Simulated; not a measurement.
A series of runs on GaS (P6_3/mmc).

The structure is hexagonal, space group P6_3/mmc (No. 194). Conventional cell: a = 3.585 Å, b = 3.585 Å, c = 15.500 Å, α = 90.00°, β = 90.00°, γ = 120.00°. Ga has 3 S at 2.34 Å and 1 Ga at 2.48 Å nearest. S has 3 Ga at 2.34 Å nearest. Farther neighbours and most contacts between anions are not listed.

```yaml
crystal:
  lattice:
    - [3.58500, 0.00000, 0.00000]
    - [-1.79250, 3.10470, 0.00000]
    - [0.00000, 0.00000, 15.50000]
  atoms:
    - { symbol: Ga, position: [0.33333, 0.66667, 0.17000] }
    - { symbol: Ga, position: [0.66667, 0.33333, 0.67000] }
    - { symbol: Ga, position: [0.33333, 0.66667, 0.33000] }
    - { symbol: Ga, position: [0.66667, 0.33333, 0.83000] }
    - { symbol: S, position: [0.33333, 0.66667, 0.60000] }
    - { symbol: S, position: [0.66667, 0.33333, 0.10000] }
    - { symbol: S, position: [0.33333, 0.66667, 0.90000] }
    - { symbol: S, position: [0.66667, 0.33333, 0.40000] }
```

The cell and positions come from the Crystallography Open Database and are kept as given unless a step says otherwise. PAW set soft_2, made with PBE.

Gaps on one mesh (6×6×2 mesh, 719 empty bands, screening to 150 eV) as the start is changed. Program: an electronic-structure code.

| run | U (eV) | start gap (eV) | G0W0 gap (eV) |
| --- | --- | --- | --- |
| PBE | 0 | 1.576 | 2.415 |
| PBE+U(Ga-d,5) | 5 | 1.574 | 2.416 |
| PBE+U(Ga-d,10) | 10 | 1.572 | 2.417 |

Question: Fit the last column against U by a straight line and predict the withheld run, PBE+U(Ga-d,1) (U = 1). How good is the prediction?

Least squares: the means are x = 5 and y = 2.416 eV; Σ(x − x̄)(y − ȳ) = 0.01039 and Σ(x − x̄)² = 50, so the slope is 0.0002077.

G0W0: 2.415 +0.00021 x eV, with an r.m.s. residual of 0.000 eV. It predicts 2.415 eV; the run gave 2.415 eV, a miss of +0.000 eV, 0 % of the range of the series. The prediction is good.

The slopes are 0.000 (start) and 0.000 (G0W0) eV per unit.

Limits: not at the basis limit; no spin-orbit coupling.

Measured cost of this study's runs, whether or not they are used above (G0W0, GaS, 8 atoms, k-mesh 6×6×2, cutoff 420 eV, 719 empty bands, screening cutoff 150 eV, contour deformation), all on 1 × NVIDIA H100 80GB HBM3 (shared by up to 6 runs) with 3 threads of AMD EPYC 7R13 (Zen 3), shared host:

| level | runs | wall time |
| --- | --- | --- |
| PBE | 1 | 2 min |
| PBE+U | 3 | 95 s to 1.7 min each |

[Paths, hosts, dates, memory and timing lines, banners, echoed tables and standing remarks are left out of the program output.]

[Logs are printed without paths, hosts, clocks, repeated set-up lines and the standing remarks that a program may print on its own settings, such as how far it seeks lower states.]

[Runs of the session that timed out or met a known fault of the program may be left out.]

[Cells called generated may have been cut or substituted from an entry of the Crystallography Open Database or the Materials Project.]

[Hosts, paths, dates, database ids (printed as entryN), source tags and the programs' standing remarks are cut or masked in the printed files.]
